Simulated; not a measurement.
**In_Zn in ZnS (F-43m), charge +1**

Aim: the structure, spin and electronic states of In_Zn in ZnS (F-43m) with charge +1. The model is a cell of 54 host atoms with 1 Zn taken out and 1 In put in.

Main program and level: unnamed code; plane-wave PAW DFT, r2SCAN; relaxation and single points of a defect supercell at fixed charge in a uniform background.

**1. Set-up**

The cell holds 54 atoms: 26 Zn, 27 S and 1 In. Its edges and angles: a = 11.435 Å, b = 11.435 Å, c = 11.435 Å, α = 60.0°, β = 60.0°, γ = 60.0°. It derives from ZnS (space group F-43m). Nearest the centre at fractional (0.667, 0.333, 0.667): In47 at 0.00 Å, S22 at 2.33 Å, S40 at 2.33 Å, S24 at 2.33 Å, S28 at 2.33 Å, Zn43 at 3.81 Å, Zn35 at 3.81 Å, Zn11 at 3.81 Å. The cell carries charge +1.

The host's dielectric constants go in as inputs: 6.09 for the electrons alone, 9.21 with the ions, computed on the host (DFPT, PBEsol, on the r2SCAN cell), and a cell off the functional's own equilibrium shifts the ionic part.

The cell's shortest repeat is 11.4 Å.

**2. Relaxation, r2SCAN**

Each atom starts 0.05 Å or so off its site in a random direction: a symmetric start keeps its symmetry, and would miss off-centre moves and Jahn–Teller distortions. Forces are taken at one point at (¼, ¼, ¼). The cell holds 1 electron fewer than the neutral one, with a uniform background that keeps it neutral on the whole.

Contents of qp1.relax/input.yaml:

```yaml
crystal:
  lattice:
    - [0.0, 8.08548368, 8.08548368]
    - [8.08548368, 0.0, 8.08548368]
    - [8.08548368, 8.08548368, 0.0]
  atoms:
    - { symbol: Zn, position: [0.0, 0.0, 0.0] }
    - { symbol: S, position: [0.25, 0.25, 0.25] }
    - { symbol: Zn, position: [0.0, 0.0, 0.33333333] }
    - { symbol: S, position: [0.25, 0.25, 0.58333333] }
    - { symbol: Zn, position: [0.0, 0.0, 0.66666667] }
    - { symbol: S, position: [0.25, 0.25, 0.91666667] }
    - { symbol: Zn, position: [0.0, 0.33333333, 0.0] }
    - { symbol: S, position: [0.25, 0.58333333, 0.25] }
    - { symbol: Zn, position: [0.0, 0.33333333, 0.33333333] }
    - { symbol: S, position: [0.25, 0.58333333, 0.58333333] }
    - { symbol: Zn, position: [0.0, 0.33333333, 0.66666667] }
    - { symbol: S, position: [0.25, 0.58333333, 0.91666667] }
    - { symbol: Zn, position: [0.0, 0.66666667, 0.0] }
    - { symbol: S, position: [0.25, 0.91666667, 0.25] }
    - { symbol: Zn, position: [0.0, 0.66666667, 0.33333333] }
    - { symbol: S, position: [0.25, 0.91666667, 0.58333333] }
    - { symbol: Zn, position: [0.0, 0.66666667, 0.66666667] }
    - { symbol: S, position: [0.25, 0.91666667, 0.91666667] }
    - { symbol: Zn, position: [0.33333333, 0.0, 0.0] }
    - { symbol: S, position: [0.58333333, 0.25, 0.25] }
    - { symbol: Zn, position: [0.33333333, 0.0, 0.33333333] }
    - { symbol: S, position: [0.58333333, 0.25, 0.58333333] }
    - { symbol: Zn, position: [0.33333333, 0.0, 0.66666667] }
    - { symbol: S, position: [0.58333333, 0.25, 0.91666667] }
    - { symbol: Zn, position: [0.33333333, 0.33333333, 0.0] }
    - { symbol: S, position: [0.58333333, 0.58333333, 0.25] }
    - { symbol: Zn, position: [0.33333333, 0.33333333, 0.33333333] }
    - { symbol: S, position: [0.58333333, 0.58333333, 0.58333333] }
    - { symbol: Zn, position: [0.33333333, 0.33333333, 0.66666667] }
    - { symbol: S, position: [0.58333333, 0.58333333, 0.91666667] }
    - { symbol: Zn, position: [0.33333333, 0.66666667, 0.0] }
    - { symbol: S, position: [0.58333333, 0.91666667, 0.25] }
    - { symbol: Zn, position: [0.33333333, 0.66666667, 0.33333333] }
    - { symbol: S, position: [0.58333333, 0.91666667, 0.58333333] }
    - { symbol: Zn, position: [0.33333333, 0.66666667, 0.66666667] }
    - { symbol: S, position: [0.58333333, 0.91666667, 0.91666667] }
    - { symbol: Zn, position: [0.66666667, 0.0, 0.0] }
    - { symbol: S, position: [0.91666667, 0.25, 0.25] }
    - { symbol: Zn, position: [0.66666667, 0.0, 0.33333333] }
    - { symbol: S, position: [0.91666667, 0.25, 0.58333333] }
    - { symbol: Zn, position: [0.66666667, 0.0, 0.66666667] }
    - { symbol: S, position: [0.91666667, 0.25, 0.91666667] }
    - { symbol: Zn, position: [0.66666667, 0.33333333, 0.0] }
    - { symbol: S, position: [0.91666667, 0.58333333, 0.25] }
    - { symbol: Zn, position: [0.66666667, 0.33333333, 0.33333333] }
    - { symbol: S, position: [0.91666667, 0.58333333, 0.58333333] }
    - { symbol: In, position: [0.66666667, 0.33333333, 0.66666667] }
    - { symbol: S, position: [0.91666667, 0.58333333, 0.91666667] }
    - { symbol: Zn, position: [0.66666667, 0.66666667, 0.0] }
    - { symbol: S, position: [0.91666667, 0.91666667, 0.25] }
    - { symbol: Zn, position: [0.66666667, 0.66666667, 0.33333333] }
    - { symbol: S, position: [0.91666667, 0.91666667, 0.58333333] }
    - { symbol: Zn, position: [0.66666667, 0.66666667, 0.66666667] }
    - { symbol: S, position: [0.91666667, 0.91666667, 0.91666667] }
  host:
    repeats: [3, 3, 3]
    atoms:
      - { symbol: Zn, position: [0.0, 0.0, 0.0] }
      - { symbol: S, position: [0.75, 0.75, 0.75] }
total_charge: 1
basis:
  ecutwfc: 500
  xc_grid: 2
hamiltonian:
  xc: r2scan
  pseudopotentials: { kind: paw, paw: { folder: soft_1 } }
kpoints:
  mp_grid: { grid: [1, 1, 1], shift: [0.25, 0.25, 0.25] }
scf:
  occupations: { method: fixed }
  max_iter: 60
output:
  forces: true
  charged_corrections:
    epsilon: 6.09
    static_epsilon: 9.21
    defect_position: [0.666667, 0.333333, 0.666667]
relax:
  f_tol: 0.02
  max_steps: 80
  random_displacement: { amplitude: 0.05, seed: 9950 }
checkpoint:
  write: "../qp1.relax.run"
  compress: false
  write_wavefunctions: true
  write_every: 100000
```

Command:

```
dft run input.yaml --threads 4 --pin off --max-ram 15073MiB --backend cpu --events-out ev --progress --plain --runs-dir out
```

Numbers of over 12 decimals in the logs are rounded to 6 here.

Output:

```text
[... repeated set-up lines and file paths are left out, and long positions are rounded to six places ...]
Engine: dft, aarch64-unknown-linux-gnu
Pseudopotentials: kind: paw
Pseudopotential: Zn, paw, valence charge 12, recommended cutoff 500 eV (meta_gga), soft_1/Zn.paw
Pseudopotential: S, paw, valence charge 6, recommended cutoff 500 eV (meta_gga), soft_1/S.paw
Pseudopotential: In, paw, valence charge 13, recommended cutoff 500 eV (meta_gga), soft_1/In.paw
Functional definition: r2SCAN
  parameter k0 = 0.174
  parameter k1 = 0.065
  parameter a1 = 4.9479
  exchange = r2scan_x(k0 = k0, k1 = k1, a1 = a1)
  correlation = r2scan_c
Crystal: 54 atoms, lattice volume = 1057.178 Å³
Basis set: ecut = 500 eV, 26813 PW (Γ), exchange–correlation on 180×180×180 points (8 copies of the dense FFT grid, shifted against one another)
Bands: 297, of which v1, the nominal top of the filled ones, is band 243 counted from 1 (242 counted from 0)
Symmetry: 1 space group operations
k-points: 1
Non-local potential: Zn, projectors of the file, l = 0: 2, l = 1: 2, l = 2: 3, l = 3: 1
Non-local potential: S, projectors of the file, l = 0: 2, l = 1: 2, l = 2: 1
Non-local potential: In, projectors of the file, l = 0: 2, l = 1: 2, l = 2: 2, l = 3: 1
PAW form: soft (Blöchl's): semilocal exchange-correlation on the pseudo side does not see the compensation charge
PAW frozen core: Zn, regenerated for the run's functional (the file was generated under x = pbe(κ = 0.804, μ = 0.219515), c = pbe(β = 0.066725))
PAW frozen core: S, regenerated for the run's functional (the file was generated under x = pbe(κ = 0.804, μ = 0.219515), c = pbe(β = 0.066725))
PAW frozen core: In, regenerated for the run's functional (the file was generated under x = pbe(κ = 0.804, μ = 0.219515), c = pbe(β = 0.066725))
PAW one-centre angular grid: Zn, 590 points (default); XC on 160 Gauss nodes
PAW one-centre angular grid: S, 302 points (default); XC on 160 Gauss nodes
PAW one-centre angular grid: In, 590 points (default); XC on 160 Gauss nodes
Initial density: superposition of atomic densities (chi_scale 0.1, normalization cell, long waves kept (reshape's long-wave potential 0.02 eV rms))
Initial wavefunctions: pseudopotential atomic-orbital guess
Functional: x = r2scan, c = r2scan; τ floored in thin density (d = 2e-4 eV/Å³)
SCF iter   1: F=—  HF=-116595.323926 eV  |F-HF|=—  |Δ(HF+E_count)|=         —  Δρ=6.12e-2  dr2=2.19e1  dr2_τ=4.33e-1  ethr=3.10e-3  ⟨swp⟩=5.0  Hψ=1082  notcnv=0  defer=48
preconditioner: auto → Resta (q_TF=auto, 2.397 Å⁻¹)  ε∞=5.2  [insulator: Δε(μ)=3.236 eV  Ē_g=12.217 eV  n_scr=258 (ndim 8)  ℏωp=25.2 eV  f_vac=0.000  ε∞_Penn≈5.2]
SCF iter   2: F=—  HF=-116591.969457 eV  |F-HF|=—  |Δ(HF+E_count)|=    3.35e0  Δρ=1.90e-2  dr2=3.41e0  dr2_τ=5.32e-2  ethr=3.10e-3  ⟨swp⟩=2.0  Hψ=541  notcnv=0  defer=51
SCF iter   3: F=—  HF=-116591.938519 eV  |F-HF|=—  |Δ(HF+E_count)|=   3.09e-2  Δρ=1.36e-2  dr2=1.48e0  dr2_τ=1.32e-2  ethr=7.02e-4  ⟨swp⟩=2.0  Hψ=537  notcnv=0  defer=52
SCF iter   4: F=—  HF=-116591.924714 eV  |F-HF|=—  |Δ(HF+E_count)|=   1.38e-2  Δρ=4.41e-3  dr2=1.29e-1  dr2_τ=1.32e-3  ethr=3.05e-4  ⟨swp⟩=3.0  Hψ=463  notcnv=0  defer=52
SCF iter   5: F=—  HF=-116591.951290 eV  |F-HF|=—  |Δ(HF+E_count)|=   2.66e-2  Δρ=1.37e-3  dr2=1.04e-2  dr2_τ=3.94e-4  ethr=2.65e-5  ⟨swp⟩=3.0  Hψ=538  notcnv=0  defer=52
SCF iter   6: F=—  HF=-116591.951938 eV  |F-HF|=—  |Δ(HF+E_count)|=   6.48e-4  Δρ=6.09e-4  dr2=2.27e-3  dr2_τ=2.14e-5  ethr=2.13e-6  ⟨swp⟩=2.0  Hψ=462  notcnv=0  defer=52
SCF iter   7: F=—  HF=-116591.953035 eV  |F-HF|=—  |Δ(HF+E_count)|=   1.10e-3  Δρ=3.44e-4  dr2=7.42e-4  dr2_τ=9.00e-6  ethr=4.68e-7  ⟨swp⟩=2.0  Hψ=460  notcnv=0  defer=52
SCF iter   8: F=—  HF=-116591.952808 eV  |F-HF|=—  |Δ(HF+E_count)|=   2.27e-4  Δρ=6.01e-5  dr2=2.06e-5  dr2_τ=3.21e-7  ethr=1.53e-7  ⟨swp⟩=2.0  Hψ=460  notcnv=0  defer=52
SCF iter   9: F=-116591.952828 eV  HF=-116591.952828 eV  |F-HF|=8.79e-7  |Δ(HF+E_count)|=   2.06e-5  Δρ=1.66e-5  dr2=1.83e-6  dr2_τ=5.65e-8  ethr=2.06e-9  ⟨swp⟩=5.0  Hψ=1185  notcnv=0
SCF 1 converged in 9 iterations: F = -116591.952828 eV  dr2 = 1.83e-6
  greatest PAW one-centre occupation: 0.984 electrons in one spin orbital (limit 2), on the Zn atom at site 28 (counted from 0), in its partial waves of l = 2
relax step   1: F+E_penalty+E_count = -116591.95282753 eV  Δ(F+E_penalty+E_count) = +0.000e0 eV  max|allowed force component| = 1.185e0 eV/Å  Δτ_max = 0.0000 Å  (9 SCF iters, dr2 threshold 1.00e-5 eV, accepted)
[... the SCF cycles and remarks between the steps are left out from here to the last step ...]
relax step   2: F+E_penalty+E_count = -116592.94437026 eV  Δ(F+E_penalty+E_count) = -9.915e-1 eV  max|allowed force component| = 4.157e-1 eV/Å  Δτ_max = 0.1403 Å  (6 SCF iters, dr2 threshold 8.78e-5 eV, accepted)
relax step   3: F+E_penalty+E_count = -116593.14294533 eV  Δ(F+E_penalty+E_count) = -1.986e-1 eV  max|allowed force component| = 5.428e-2 eV/Å  Δτ_max = 0.0533 Å  (6 SCF iters, dr2 threshold 1.08e-5 eV, accepted)
relax step   4: F+E_penalty+E_count = -116593.11747918 eV  Δ(F+E_penalty+E_count) = +2.547e-2 eV  max|allowed force component| = 9.717e-2 eV/Å  Δτ_max = 0.0198 Å  (7 SCF iters, rejected (line search))
relax step   5: F+E_penalty+E_count = -116593.14623587 eV  Δ(F+E_penalty+E_count) = -3.291e-3 eV  max|allowed force component| = 2.387e-2 eV/Å  Δτ_max = 0.0097 Å  (7 SCF iters, accepted)
SCF iter   1: F=—  HF=-116593.139332 eV  |F-HF|=—  |Δ(HF+E_count)|=         —  Δρ=5.34e-4  dr2=1.66e-3  dr2_τ=7.90e-3  ethr=5.07e-6  ⟨swp⟩=6.0  Hψ=740  notcnv=0  defer=52
SCF iter   2: F=—  HF=-116593.146305 eV  |F-HF|=—  |Δ(HF+E_count)|=   6.97e-3  Δρ=2.75e-4  dr2=3.20e-4  dr2_τ=1.39e-5  ethr=3.41e-7  ⟨swp⟩=3.0  Hψ=782  notcnv=0  defer=52
SCF iter   3: F=—  HF=-116593.146422 eV  |F-HF|=—  |Δ(HF+E_count)|=   1.17e-4  Δρ=1.10e-4  dr2=6.65e-5  dr2_τ=1.72e-6  ethr=6.59e-8  ⟨swp⟩=2.0  Hψ=457  notcnv=0  defer=47
SCF iter   4: F=—  HF=-116593.147120 eV  |F-HF|=—  |Δ(HF+E_count)|=   6.97e-4  Δρ=2.25e-5  dr2=5.55e-6  dr2_τ=1.05e-7  ethr=1.37e-8  ⟨swp⟩=2.0  Hψ=493  notcnv=0  defer=47
SCF iter   5: F=—  HF=-116593.147120 eV  |F-HF|=—  |Δ(HF+E_count)|=   5.07e-7  Δρ=1.32e-5  dr2=1.81e-6  dr2_τ=2.08e-8  ethr=1.14e-9  ⟨swp⟩=2.0  Hψ=493  notcnv=0  defer=47
SCF iter   6: F=—  HF=-116593.147120 eV  |F-HF|=—  |Δ(HF+E_count)|=   1.78e-7  Δρ=4.40e-6  dr2=2.72e-7  dr2_τ=2.04e-9  ethr=3.72e-10  ⟨swp⟩=2.0  Hψ=485  notcnv=0  defer=47
SCF iter   7: F=-116593.147120 eV  HF=-116593.147120 eV  |F-HF|=1.62e-9  |Δ(HF+E_count)|=   1.10e-8  Δρ=6.59e-7  dr2=4.73e-9  dr2_τ=2.21e-10  ethr=2.06e-11  ⟨swp⟩=5.0  Hψ=1032  notcnv=0
SCF 6 converged in 7 iterations: F = -116593.147120 eV  dr2 = 4.73e-9
relax step   6: F+E_penalty+E_count = -116593.14712004 eV  Δ(F+E_penalty+E_count) = -8.842e-4 eV  max|allowed force component| = 1.224e-2 eV/Å  Δτ_max = 0.0139 Å  (7 SCF iters, accepted)
NSCF: frozen V_eff on 1 k-points
the band table was solved once a step of the walk had ended and its energy, with any forces and stress, was formed, with the checks that follow a solve (1320 applications of the Hamiltonian). They found nothing against the state; [...]
iter 1 solved again at ethr=1.00e-12 eV; its pass at ethr=3.10e-3 eV (dr2=4.74e-9 eV) is discarded
SCF iter   1: F=—  HF=-116593.147120 eV  |F-HF|=—  |Δ(HF+E_count)|=         —  Δρ=6.59e-7  dr2=4.73e-9  dr2_τ=2.22e-10  ethr=1.00e-12  ⟨swp⟩=2.0  Hψ=1069  notcnv=0
SCF iter   2: F=-116593.147120 eV  HF=-116593.147120 eV  |F-HF|=9.17e-10  |Δ(HF+E_count)|=   1.38e-9  Δρ=4.06e-7  dr2=2.08e-9  dr2_τ=2.26e-11  ethr=1.00e-12  ⟨swp⟩=3.0  Hψ=659  notcnv=0
SCF 7 converged in 2 iterations: F = -116593.147120 eV  dr2 = 2.08e-9
NSCF: frozen V_eff on 1 k-points
the band table was solved once a step of the walk had ended and its energy, with any forces and stress, was formed, with the checks that follow a solve (915 applications of the Hamiltonian). They found nothing against the state; [...]
SCF converged after 2 iterations
Free energy (F): -116593.147120 eV
Harris-Foulkes:  -116593.147120 eV  (|F-HF|=9.17e-10)
Internal energy: -116593.147120 eV  (E = F + TS)
E sigma→0 (E₀):  -116593.147120 eV
Fermi energy:    5.692701 eV
--- Per-component energies (eV) ---
  E_band       = -51.981311
  E_kinetic    = 6875.958726
  E_local      = -60256.287311  (includes V_loc(G=0)·N_el)
  E_nonlocal   = 22739.577724
  E_hartree    = 23068.044199
  E_xc         = -4212.607460
  E_vxc        = -3827.436157  (∫ρ·V_xc dr)
  E_paw        = -70721.812487  (= ΣΔE_a)
  E_vpaw       = -11906.898774  (= ΣTr[D̂ρ^β])
  E_aug_tail   = 0.001761  (compensation charges beyond the density's cutoff)
  E_vtau       = 187.014278  (kinetic-family band-sum trace: ∫τ·v_τ [+ j·A + Jᵃ·Aᵃ] dr)
  E_ewald      = -34079.276082
  E_core_change = -6.746190  (= ΣΔE_core)
  E_smearing   = -0.000000  (= −TS)
  E_closure    = 0.000000  (closes the sum)
  E_deformation_potential = 12.086707  (in the stress; not in F)
  Σ components = -116593.147120   (vs F -116593.147120, Δ=0.00e0)
--- Forces (eV/Å), atoms counted from 1 ---
  atom   1  Zn     0.00105892     0.00007649     0.00036015
  atom   2  S     -0.00270192    -0.00310733    -0.00080769
  [... 8 atoms left out ...]
  atom  11  Zn     0.00393319    -0.00224865    -0.00160612
  [... 10 atoms left out ...]
  atom  22  S      0.00559385     0.00673054     0.00522569
  [... 1 atom left out ...]
  atom  24  S      0.00097349     0.00258137     0.00061960
  atom  25  Zn     0.00339272     0.00504690     0.00282295
  [... 2 atoms left out ...]
  atom  28  S      0.00005978     0.00395986    -0.00005186
  [... 6 atoms left out ...]
  atom  35  Zn     0.00367373     0.00293970     0.00254245
  [... 4 atoms left out ...]
  atom  40  S     -0.00045123     0.00280130     0.00149495
  [... 2 atoms left out ...]
  atom  43  Zn    -0.00331444    -0.00300225     0.00548935
  [... 3 atoms left out ...]
  atom  47  In    -0.01137961    -0.01222915    -0.01041977
  [... 5 atoms left out ...]
  atom  53  Zn    -0.00193898     0.00281211    -0.00194754
  [... 1 atom left out ...]
  max |Σ_I F_I| component: 5.11e-4 eV/Å
--- Charged-cell corrections in eV (Makov–Payne, q = +1.000 e, ε = 9.210) ---
  F (periodic)     = -116593.147120  (uncorrected; the corrections below are reported, never added to it)
  E_corr1          = +0.221642  (monopole, q²α_M/2εL)
  F Makov-Payne    = -116592.925478  (F + E_corr1; no measured alignment; for a localised charge, not one spread in a band: unchecked)
  no potential alignment in this run, which stands beside a crystal: run the host's input off dft write-host-input, and read the two finished runs by dft place-levels (neither reads a slab, a wire or a sheet, whose cell leaves a vacuum)
--- Band table (eV) ---
  k-point 0: bands = ["-9.2461", "-9.2442", "-9.2441", "-8.8790", [... 289 left out ...] "12.8196", "12.9998", "13.0447", "13.0453"]
--- Relaxed structure (6 steps of the walk, 5 accepted, 0 SCFs on fresh bases) ---
  F+E_penalty+E_count = -116593.14712004 eV   max|allowed force component| = 1.224e-2 eV/Å
  atoms:
    - { symbol: Zn, position: [0.000638, -0.001241, 0.000429] }
    - { symbol: S, position: [0.250869, 0.248940, 0.250691] }
    [... 8 atoms left out ...]
    - { symbol: Zn, position: [0.002779, 0.334975, 0.668753] }
    [... 10 atoms left out ...]
    - { symbol: S, position: [0.578697, 0.244796, 0.578712] }
    [... 1 atom left out ...]
    - { symbol: S, position: [0.579816, 0.245769, 0.929167] }
    - { symbol: Zn, position: [0.326261, 0.334785, 0.002851] }
    [... 2 atoms left out ...]
    - { symbol: S, position: [0.579806, 0.595245, 0.579732] }
    [... 6 atoms left out ...]
    - { symbol: Zn, position: [0.326272, 0.669017, 0.668649] }
    [... 4 atoms left out ...]
    - { symbol: S, position: [0.929223, 0.245815, 0.579653] }
    [... 2 atoms left out ...]
    - { symbol: Zn, position: [0.668905, 0.334921, 0.002758] }
    [... 3 atoms left out ...]
    - { symbol: In, position: [0.666298, 0.332282, 0.666247] }
    [... 5 atoms left out ...]
    - { symbol: Zn, position: [0.668944, 0.668817, 0.668853] }
    [... 1 atom left out ...]
```

The job ended after 3.1 min (4 threads of Arm Neoverse V2, shared host; peak memory 2.9 GiB; 12 min of CPU time).

Relaxation path:

```
step  energy less that of the first step (eV)  largest force component (eV/Å)
   1                                   0.0000                          1.1850
   2                                  -0.9915                          0.4157
   3                                  -1.1901                          0.0543
   4                                  -1.1647                          0.0972
   5                                  -1.1934                          0.0239
   6                                  -1.1943                          0.0122
```

Relaxation step 4 was tried and not accepted.

The atoms that moved most (Å, from the sites as typed, ahead of the random displacement, the mean shift of all atoms taken out):

```
atom      dx      dy      dz  length
 S22  -0.075  -0.076  -0.076   0.131
 S24   0.071   0.072  -0.059   0.117
 S28   0.071  -0.059   0.071   0.117
 S40  -0.059   0.071   0.071   0.117
Zn29   0.032  -0.048  -0.048   0.075
Zn41  -0.047   0.032  -0.048   0.074
Zn45  -0.047  -0.046   0.031   0.073
Zn37  -0.035   0.040  -0.044   0.069
```

The largest force component ends at 0.0122 eV/Å, within the tolerance of 0.02 eV/Å. The energy fell by 1.19 eV, counted from the randomly displaced start.

Neighbours of In47 at the end:

```
atom  distance (Å)
 S22         2.452
 S24         2.455
 S40         2.455
 S28         2.455
Zn45         3.867
Zn41         3.868
Zn29         3.868
Zn25         3.869
Zn51         3.869
Zn35         3.869
 Zn5         3.870
Zn37         3.870
 Zn9         3.871
Zn11         3.877
Zn43         3.878
Zn53         3.878
```

[end of part 1 of 2]

[Logs are printed without paths, hosts, clocks, repeated set-up lines and the standing remarks that a program may print on its own settings, such as how far it seeks lower states.]

[Hosts, paths, dates, database ids (printed as entryN), source tags and the programs' standing remarks are cut or masked in the printed files.]

[A defect's name tells the site on which it was built; relaxed atoms can leave that site.]

[For some hosts the program warned that the k-mesh of the response run may be too coarse for force constants and the static dielectric constant; such warnings are not shown here.]
